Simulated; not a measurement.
Consider TaS2 (P-3m1).

```xyz
3
Lattice="2.3688 -2.3688 0.0000 -2.3688 0.0000 -2.3688 3.3833 3.3833 -3.3833" Properties=species:S:1:pos:R:3 pbc="T T T"
Ta    0.0000    0.0000    0.0000
S     0.0562    0.0562   -2.4250
S     3.3271    0.9582   -3.3271
```

The cell and positions come from the Crystallography Open Database and are kept as given unless a step says otherwise. The program's search for lower electronic states was switched off, so nothing shows that the state found is the lowest. Spin-orbit coupling is left out unless a run names it. PAW set soft_2, made with PBE.

A constrained-RPA run (non-magnetic LDA; Ta t2g + anion p, bands v7 to c2, 6×6×4 mesh, medium accuracy) builds 9 functions on bands 10 eV wide, with 13.0 electrons in the window. The bare on-site interaction is 11.4 eV and the bare J 0.45 eV.

**Question.** Estimate U, U′ and J.

On the Ta t2g shell, U = 3.71 eV (33 % of the bare value), U′ = 3.00 eV, J = 0.34 eV.

The parent state is non-magnetic and the interaction static (zero frequency); U depends on the window and the orbitals, so it belongs to this model alone. Spin-orbit coupling, which is strong for atoms this heavy, is left out. A window that holds the anion p bands defines a model with explicit ligands; its U belongs to that model and is not the U of DFT+U.

The run (SCF and constrained RPA, LDA, TaS2, 3 atoms, k-mesh 12×12×4, cutoff 420 eV, screening k-mesh 6×6×4) took 17 min on 4 threads of Arm Neoverse V1, shared host.

[Paths, hosts, dates, memory and timing lines, banners, echoed tables and standing remarks are left out of the program output.]

[Logs are printed without paths, hosts, clocks, repeated set-up lines and the standing remarks that a program may print on its own settings, such as how far it seeks lower states.]

[Runs of the session that timed out or met a known fault of the program may be left out.]

[Hosts, paths, dates, database ids (printed as entryN), source tags and the programs' standing remarks are cut or masked in the printed files.]
